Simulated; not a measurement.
# Quasiparticle gap of FeS2 (Marcasite), part 2 of 2

Aim: the quasiparticle gap of FeS2 (Marcasite), starting from HSE06.

HSE06, then G0W0 on it, plane waves, PAW. Known limits of the many-body steps: finite bands, screening cutoff and k mesh; no spin-orbit coupling in G0W0; no spin polarisation.

So far. Step 2 (HSE06 levels on the mesh and at listed points): Over mesh and listed points the gap is 2.119 eV, from k = (0.400, 0.000, 0.000) to k = (0.000, 0.250, 0.000). The least direct gap found is 2.785 eV, at k = Γ. On the 4×4×4 mesh alone the same run gives 2.284 eV, so that mesh misses an edge of HSE06: 2.284 − 2.119 = +0.165 eV.

The database entry behind the starting cell differs from later determinations by our own check (an axis about 0.6 % short against later determinations), so it need not match the best structure at ambient conditions.

In doubt: masses and optical values from hybrid runs of this build are listed as unsure (step 3), which bears on the screening that GW takes from such a start; one-shot GW on d or f shells is unsure (step 3), so the values of those runs are not to be relied on.

**3. One-shot GW**

G0W0 replaces the xc potential by a self-energy built once from the orbitals of the start. Levels are corrected in the window of bands that the input names, at points of the mesh.

This step: G0W0 on HSE06, plane waves, PAW.

Input file input.yaml:

```yaml
crystal:
  lattice:
    - [4.44, 0.0, 0.0]
    - [0.0, 5.39, 0.0]
    - [0.0, 0.0, 3.37]
  atoms:
    - { symbol: Fe, position: [0.0, 0.0, 0.0] }
    - { symbol: Fe, position: [0.5, 0.5, 0.5] }
    - { symbol: S, position: [0.203, 0.375, 0.0] }
    - { symbol: S, position: [0.297, 0.875, 0.5] }
    - { symbol: S, position: [0.797, 0.625, 0.0] }
    - { symbol: S, position: [0.703, 0.125, 0.5] }
kpoints:
  mp_grid: { grid: [4, 4, 6] }
hamiltonian:
  xc: hse06
scf:
  occupations: { method: fixed }
gw:
  n_empty_bands: 638
  ecut_chi: 230.0
  qp_bands: [v2, c2]
  qp_kpoints: band_edges
  screening: { model: contour_deformation }
```

On the command line:

```bash
> dft run input.yaml --threads 3 --pin off --max-ram 92160MiB --backend cuda --events-out ev --progress --plain --runs-dir out --devices 1 --max-vram 13GiB  # rebuilt from the run's record
```

Numbers of over 12 decimals in the logs are rounded to 6 here.

What it wrote:

```text
GPUs: using 1 of 1 available (devices: 1).
[...]
GPU FFT provider: cuFFT
GPU libraries: cuBLAS 13.8.2, cuFFT 12.4.0, cuSOLVER 12.3.4
Crystal: 6 atoms, lattice volume = 80.649 Å³
Basis set: ecut = 420 eV, 1587 PW (Γ)
Bands: 34, of which v1, the nominal top of the filled ones, is band 28 counted from 1 (27 counted from 0)
Symmetry: 8 space group operations
[...]
k-points: 36 of 96
[...]
GPU buffer pool allocated for 28800 grid points (all kernels)
[...]
SCF iter   1: F=—  HF=-12572.405096 eV  |F-HF|=—  |Δ(HF+E_count)|=         —  Δρ=6.68e-3  dr2=1.33e-2  ethr=1.77e-3  ⟨swp⟩=5.9  Hψ=5791  notcnv=0
[...]
SCF iter   5: F=-12572.406491 eV  HF=-12572.406550 eV  |F-HF|=5.85e-5  |Δ(HF+E_count)|=   4.84e-4  Δρ=3.83e-4  dr2=6.48e-5  ethr=2.18e-7  ⟨swp⟩=4.9  Hψ=6696  notcnv=0
[...]
SCF 1 stopped early in 5 iterations: F = -12572.406491 eV  dr2 = 6.48e-5
[...]
GPU FFT provider: cuFFT
GPU libraries: cuBLAS 13.8.2, cuFFT 12.4.0, cuSOLVER 12.3.4
[...]
GPU buffer pool allocated for 28800 grid points (all kernels)
[...]
Frozen-core exchange: fock
SCF iter   1: F=—  HF=-12570.284702 eV  |F-HF|=—  |Δ(HF+E_count)|=         —  Δρ=1.93e-2  dr2=1.02e-1  ethr=1.16e-6  ⟨swp⟩=7.8  Hψ=7202  notcnv=0
[...]
SCF iter   7: F=-12570.583346 eV  HF=-12570.583622 eV  |F-HF|=2.76e-4  |Δ(HF+E_count)|=   6.22e-3  Δρ=8.73e-4  dr2=3.51e-4  ethr=1.16e-6  ⟨swp⟩=5.1  Hψ=4969  notcnv=0
SCF 2 stopped early in 7 iterations: F = -12570.583346 eV  dr2 = 3.51e-4
[...]
hybrid outer 1: dexx = +5.522e-1 eV, tail = 1.94e-3 eV
GPU FFT provider: cuFFT
GPU libraries: cuBLAS 13.8.2, cuFFT 12.4.0, cuSOLVER 12.3.4
GPU buffer pool allocated for 28800 grid points (all kernels)
[...]
Frozen-core exchange: fock
SCF iter   1: F=—  HF=-12570.584979 eV  |F-HF|=—  |Δ(HF+E_count)|=         —  Δρ=2.66e-4  dr2=2.18e-5  ethr=1.73e-5  ⟨swp⟩=3.0  Hψ=2841  notcnv=0
[...]
SCF iter   6: F=-12570.585032 eV  HF=-12570.585032 eV  |F-HF|=7.57e-9  |Δ(HF+E_count)|=   1.07e-8  Δρ=6.27e-6  dr2=9.92e-9  ethr=2.12e-10  ⟨swp⟩=3.1  Hψ=2986  notcnv=0
SCF 3 converged in 6 iterations: F = -12570.585032 eV  dr2 = 9.92e-9
[...]
GPU FFT provider: cuFFT
GPU libraries: cuBLAS 13.8.2, cuFFT 12.4.0, cuSOLVER 12.3.4
GPU buffer pool allocated for 28800 grid points (all kernels)
[...]
Frozen-core exchange: fock
SCF iter   1: F=—  HF=-12570.585031 eV  |F-HF|=—  |Δ(HF+E_count)|=         —  Δρ=1.55e-5  dr2=6.94e-8  ethr=1.04e-8  ⟨swp⟩=2.1  Hψ=2703  notcnv=0
[...]
SCF iter   2: F=-12570.585031 eV  HF=-12570.585031 eV  |F-HF|=2.65e-8  |Δ(HF+E_count)|=   9.98e-8  Δρ=1.32e-5  dr2=3.80e-8  ethr=7.29e-11  ⟨swp⟩=4.1  Hψ=4082  notcnv=0
SCF 4 converged in 2 iterations: F = -12570.585031 eV  dr2 = 3.80e-8
[...]
NSCF: frozen V_eff on 36 k-points
Exchange-term sweep: 0 of 36 (spin, k) points
Exchange-term sweep: 2 of 36 (spin, k) points
Exchange-term sweep: 4 of 36 (spin, k) points
Exchange-term sweep: 6 of 36 (spin, k) points
Exchange-term sweep: 8 of 36 (spin, k) points
Exchange-term sweep: 9 of 36 (spin, k) points
Exchange-term sweep: 11 of 36 (spin, k) points
Exchange-term sweep: 13 of 36 (spin, k) points
Exchange-term sweep: 15 of 36 (spin, k) points
Exchange-term sweep: 17 of 36 (spin, k) points
Exchange-term sweep: 18 of 36 (spin, k) points
Exchange-term sweep: 20 of 36 (spin, k) points
Exchange-term sweep: 22 of 36 (spin, k) points
Exchange-term sweep: 24 of 36 (spin, k) points
Exchange-term sweep: 26 of 36 (spin, k) points
Exchange-term sweep: 27 of 36 (spin, k) points
Exchange-term sweep: 29 of 36 (spin, k) points
Exchange-term sweep: 31 of 36 (spin, k) points
Exchange-term sweep: 33 of 36 (spin, k) points
Exchange-term sweep: 35 of 36 (spin, k) points
Exchange-term sweep: 36 of 36 (spin, k) points
G₀W₀ screening: q 1/36
[... further progress lines ...]
[...]
Free energy (F): -12570.585031 eV
Frozen-core exchange: fock
[...]
Internal energy: -12570.585031 eV  (E = F + TS)
E sigma→0 (E₀):  -12570.585031 eV
Fermi energy:    11.733568 eV
[...]
--- Band table (eV; the first three rows and the last of 36) ---
  k-point 0: bands = [... 24 lower, 10.5878, 10.6068, 10.6114, 11.3672, 14.1518, 14.9588]
  k-point 1: bands = [... 24 lower, 10.4108, 10.4425, 11.2767, 11.3472, 14.2780, 15.1286]
  k-point 2: bands = [... 24 lower, 10.3012, 10.5398, 11.0226, 11.0767, 14.5478, 14.6303]
  k-point 35: bands = [... 24 lower, 10.6687, 10.6687, 10.8197, 10.8197, 14.5687, 14.5687]
  guard bands above this table: 4 of the run's 34 bands. The solve was not asked for them (output.publish_guard_bands: true or output.eigenvalues: true publishes all)
--- G₀W₀: contour deformation, 7 samples at zero and on the imaginary axis and 1 off it, 96 q-points, 638 empty bands' worth ---
  eigenvalues of the whole cell's RPA ε∞ on this k-mesh (on a slab, of 1 + 4πα/V) = 8.0838, 9.3583, 10.0228; static W/v taken at q = 0 is 0.108727
  gw.qp_kpoints: band_edges: 36 of 36 stored k-points solved, in 2 passes; an edge of the gap read off the rows below is read off those points alone
    ik  band        ε_KS         Σx   Σc(E_QP)       V_xc       Z   E_QP_lin       E_QP  E_QP is
     0    27     10.6114   -19.1270     1.8635   -17.0550  0.7880    10.4025    10.4029  root
     0    28     11.3672   -32.8995     4.0516   -29.9060  0.7145    12.4120    12.4252  root
     0    29     14.1518   -11.2342    -3.9886   -15.0966  0.7936    14.0258    14.0256  root
     0    30     14.9588   -21.9178    -5.7758   -27.9631  0.7227    15.2292    15.2283  root
     1    27     11.2767   -31.0397     4.6118   -27.3185  0.7298    12.1573    12.1673  root
     1    28     11.3472   -33.3852     4.4807   -30.0125  0.7131    12.4399    12.4552  root
     1    29     14.2780   -15.1615    -3.4070   -18.7275  0.7770    14.4371    14.4368  root
     1    30     15.1286   -21.6089    -5.9274   -27.7650  0.7213    15.3580    15.3573  root
     2    27     11.0226   -35.3561     6.0666   -30.5885  0.7059    12.2959    12.3216  root
     2    28     11.0767   -34.2435     5.2325   -30.2284  0.7063    12.2730    12.2941  root
     2    29     14.5478   -17.3224    -3.2199   -20.8594  0.7665    14.8657    14.8649  root
     2    30     14.6303   -19.4874    -4.3672   -24.1493  0.7483    14.9259    14.9250  root
     3    27     10.6568   -37.2130     6.6838   -32.0190  0.6885    12.1081    12.1465  root
     3    28     10.6568   -37.2130     6.6838   -32.0190  0.6885    12.1081    12.1465  root
     3    29     14.7441   -18.1410    -3.5589   -22.0111  0.7590    15.0563    15.0554  root
     3    30     14.7441   -18.1410    -3.5589   -22.0111  0.7590    15.0563    15.0554  root
     4    27     11.0874   -31.6219     4.0563   -28.5633  0.7166    12.0725    12.0851  root
     4    28     11.1248   -28.4571     3.8752   -25.2765  0.7363    11.8133    11.8193  root
     4    29     14.0134   -12.8698    -3.7549   -16.6285  0.7881    14.0172    14.0172  root
     4    30     14.5880   -19.3949    -4.7632   -24.4146  0.7460    14.8451    14.8445  root
     5    27     11.0886   -32.5794     4.6714   -28.9886  0.7135    12.1535    12.1692  root
     5    28     11.3302   -31.3840     4.6306   -27.6798  0.7276    12.2456    12.2565  root
     5    29     14.4514   -14.3254    -3.5899   -18.0144  0.7795    14.5506    14.5505  root
     5    30     14.7952   -18.4761    -4.7371   -23.4198  0.7497    15.0022    15.0018  root
     6    27     10.8801   -35.1764     5.9271   -30.5547  0.7014    12.1588    12.1856  root
     6    28     11.0126   -34.9732     5.9603   -30.2829  0.7069    12.2581    12.2827  root
     6    29     14.6619   -19.3831    -4.6259   -24.2818  0.7463    14.9354    14.9347  root
     6    30     14.7672   -17.5084    -4.0466   -21.7854  0.7583    14.9981    14.9976  root
     7    27     10.6581   -37.0588     6.6417   -31.8946  0.6892    12.0979    12.1356  root
     7    28     10.6581   -37.0588     6.6417   -31.8946  0.6892    12.0979    12.1356  root
     7    29     14.6533   -19.9754    -4.7867   -25.0491  0.7409    14.9412    14.9403  root
     7    30     14.6533   -19.9754    -4.7867   -25.0491  0.7409    14.9412    14.9403  root
     8    27     11.1342   -32.0144     4.6842   -28.3425  0.7181    12.1325    12.1465  root
     8    28     11.1342   -32.0144     4.6842   -28.3425  0.7181    12.1325    12.1465  root
     8    29     14.1536   -16.1562    -3.8447   -20.1926  0.7709    14.3456    14.3453  root
     8    30     14.1536   -16.1562    -3.8447   -20.1926  0.7709    14.3456    14.3453  root
     9    27     11.3074   -32.3627     4.9416   -28.4429  0.7226    12.3153    12.3291  root
     9    28     11.3074   -32.3627     4.9416   -28.4429  0.7226    12.3153    12.3291  root
     9    29     14.6675   -15.4322    -4.0180   -19.5790  0.7707    14.7965    14.7963  root
     9    30     14.6675   -15.4322    -4.0180   -19.5790  0.7707    14.7965    14.7963  root
[...]
33    27     10.8249   -30.9443     4.6361   -27.2255  0.7224    11.7305    11.7423  root
    33    28     10.8249   -30.9443     4.6361   -27.2255  0.7224    11.7305    11.7423  root
    33    29     14.8770   -19.0451    -4.5988   -23.8907  0.7458    15.1246    15.1239  root
    33    30     14.8770   -19.0451    -4.5988   -23.8907  0.7458    15.1246    15.1239  root
    34    27     10.7963   -32.4112     4.9334   -28.5912  0.7098    11.8912    11.9097  root
    34    28     10.7963   -32.4112     4.9334   -28.5912  0.7098    11.8912    11.9097  root
    34    29     14.7565   -15.5362    -4.0832   -19.7606  0.7680    14.8979    14.8976  root
    34    30     14.7565   -15.5362    -4.0832   -19.7606  0.7680    14.8979    14.8976  root
    35    27     10.8197   -31.7882     4.7477   -28.1026  0.7137    11.8654    11.8817  root
    35    28     10.8197   -31.7882     4.7477   -28.1026  0.7137    11.8654    11.8817  root
    35    29     14.5687   -13.5211    -3.9273   -17.5082  0.7813    14.6286    14.6286  root
    35    30     14.5687   -13.5211    -3.9273   -17.5082  0.7813    14.6286    14.6286  root
```

Elapsed: 6.2 min, on 1 × NVIDIA H100 80GB HBM3 (shared by 6 runs) with 3 threads of AMD EPYC 7R13 (Zen 3), shared host; peak memory 4.4 GiB.

This step gave:

- bands summed: 666
- RPA ε∞ on this mesh (eigenvalues): 8.084, 9.358, 10.02
- plane waves in the screening matrix: 631
- q-points in the mesh: 96
- G0W0 gap over the corrected points: 1.562 eV
- k of the valence top: 0, 0, 0.1667
- k of the conduction bottom: 0, 0.25, 0
- starting gap on the mesh: 2.280 eV
- Z at the valence top: 0.7131
- Z at the conduction bottom: 0.7881
- least direct G0W0 gap over the corrected points: 1.600 eV

Over all 36 irreducible mesh points the G0W0 gap is 1.562 eV, from k = (0.000, 0.000, 0.167) to k = (0.000, 0.250, 0.000). The HSE06 gap of this run on the mesh is 2.280 eV. Other states bound it: the two that bound the G0W0 gap lie 2.666 eV apart in HSE06, so state for state the correction is 1.562 − 2.666 = −1.104 eV, while gap against gap it is 1.562 − 2.280 = −0.718 eV. The start of this run differs from the step before in mesh (4×4×4 and 4×4×6).

Labels follow the order of the start: v1 is the top filled band, c1 the lowest empty one; levels that stay degenerate share a row, the window can cut a multiplet, doubted levels are not marked in this list, bands outside the window were not corrected, and the list may be a part of the corrected levels. Levels before and after the correction, in eV, zero at the valence-band top of each column:

```tsv
	conduction bottom	valence top
HSE06	2.28	0.00
G0W0	1.56	0.00
```

```tsv
	level	occupation	energy (eV)
HSE06	(0 0 0.167) v2	2	-0.457
HSE06	(0 0 0.167) v1	2	-0.386
HSE06	(0 0 0.167) c1	0	2.544
HSE06	(0 0 0.167) c2	0	3.395
HSE06	(0 0.25 0) v2	2	-0.646
HSE06	(0 0.25 0) v1	2	-0.609
HSE06	(0 0.25 0) c1	0	2.280
HSE06	(0 0.25 0) c2	0	2.854
G0W0	(0 0 0.167) v2	2	-0.288
G0W0	(0 0 0.167) v1	2	0.000
G0W0	(0 0 0.167) c1	0	1.982
G0W0	(0 0 0.167) c2	0	2.902
G0W0	(0 0.25 0) v2	2	-0.370
G0W0	(0 0.25 0) v1	2	-0.636
G0W0	(0 0.25 0) c1	0	1.562
G0W0	(0 0.25 0) c2	0	2.389
```

The parts of the quasiparticle energy for the two states that bound the G0W0 gap, in eV on the run's own scale (QP = start + Σx + Σc − Vxc, with Σc at the quasiparticle energy):

```tsv
edge	k	band	start	Σx	Σc	Vxc	Z	QP
valence top	(0.000, 0.000, 0.167)	28	11.347	−33.385	4.481	−30.012	0.713	12.455
conduction bottom	(0.000, 0.250, 0.000)	29	14.013	−12.870	−3.755	−16.628	0.788	14.017
```

For a hybrid start, Vxc holds its share of exact exchange.

**4. The runs together**

Each gap is the least one over the points named; times are wall times on shared hosts, not benchmarks. A G0W0 time includes the run's own self-consistent start. Runs with listed points see these and the mesh alone, so an edge that moves elsewhere is missed.

```tsv
level	mesh	files, cutoff	bands summed, screening	points	gap (eV)	valence top	conduction bottom	least direct gap (eV)	time
HSE06	4×4×4	soft_2 PAW, 420 eV	-	mesh and listed points	2.119	(0.400, 0.000, 0.000)	(0.000, 0.250, 0.000)	2.785	40 s
G0W0@HSE06	4×4×6	soft_2 PAW, 420 eV	666, 230 eV	all 36 irreducible mesh points	1.562	(0.000, 0.000, 0.167)	(0.000, 0.250, 0.000)	1.600	6.2 min
```

**5. What came out**

```
HSE06 gap over mesh and listed points              : 2.119 eV, from k = (0.400, 0.000, 0.000) to k = (0.000, 0.250, 0.000)
G0W0@HSE06 gap over all 36 irreducible mesh points : 1.562 eV, from k = (0.000, 0.000, 0.167) to k = (0.000, 0.250, 0.000)
GW settings                                        : 4×4×6 mesh, 638 empty bands, screening to 230 eV
known limits                                       : finite bands, screening cutoff and k mesh; no spin-orbit coupling in G0W0; no spin polarisation
```

In words: Over all 36 irreducible mesh points the G0W0 gap is 1.562 eV, from k = (0.000, 0.000, 0.167) to k = (0.000, 0.250, 0.000). The HSE06 gap of this run on the mesh is 2.280 eV. Other states bound it: the two that bound the G0W0 gap lie 2.666 eV apart in HSE06, so state for state the correction is 1.562 − 2.666 = −1.104 eV, while gap against gap it is 1.562 − 2.280 = −0.718 eV. The valence state moves by 12.455 − 11.347 = +1.108 eV and the conduction state by 14.017 − 14.013 = +0.004 eV, on the run's own scale; how far single levels stand from their limit in bands is not shown. Over mesh and listed points, HSE06 puts the valence top at k = (0.400, 0.000, 0.000), where no G0W0 correction was computed. The G0W0 gap over the whole zone is therefore not known from this run; at its settings it can only be equal to or under the 1.562 eV found, and no correction is carried over from another point. For the start itself the gap is 2.119 eV over mesh and listed points and 2.280 eV on the mesh of the G0W0 run, in runs that differ in mesh (4×4×4 and 4×4×6). No second run with other bands and screening cutoff is shown, so the distance to the basis limit is not known. On another start, G0W0@PBE runs of this series (4×4×6 mesh, soft_2 PAW; not shown as steps) give 0.981 eV with 132 bands and 69 eV, 0.763 eV with 324 bands and 138 eV and 0.708 eV with 666 bands and 230 eV. G0W0 on other starts in this series, not shown as steps and not all at these settings: 0.708 eV on PBE (4×4×6, soft_2 PAW, 666 bands, 230 eV) and 0.655 eV on LDA (4×4×6, soft_2 PAW, 666 bands, 230 eV). The G0W0 runs are scalar-relativistic. The runs have no spin polarisation, and the cell holds Fe; whether a magnetic state lies lower is not shown here. Where d states form a band edge, one-shot GW is known to depend on its start; the orbital character of the edges was not analysed here. No pair of G0W0 runs that differ in the mesh alone is shown (4×4×6 is a supercell whose nearest images lie 18 Å apart), so the error from the mesh is not known here. G0W0 is shown with one set of atomic data (soft_2 PAW), so the error from the files is not known here.

[Paths, hosts, dates, memory and timing lines, banners, echoed tables and standing remarks are left out of the program output.]

[Logs are printed without paths, hosts, clocks, repeated set-up lines and the standing remarks that a program may print on its own settings, such as how far it seeks lower states.]

[Runs of the session that timed out or met a known fault of the program may be left out.]

[Cells called generated may have been cut or substituted from an entry of the Crystallography Open Database or the Materials Project.]

[Hosts, paths, dates, database ids (printed as entryN), source tags and the programs' standing remarks are cut or masked in the printed files.]

[Where an RPA ε∞ is given, it is that of the G0W0 mesh and is not shown converged in it. Names of k-points follow the symmetry that the program found, which can be lower than the space group named. Band edges on a path are those of the sampled points; other points can move an edge, and change direct to indirect where valleys lie close.]

[Hybrid gaps are those of their k-mesh and are not shown converged in it.]
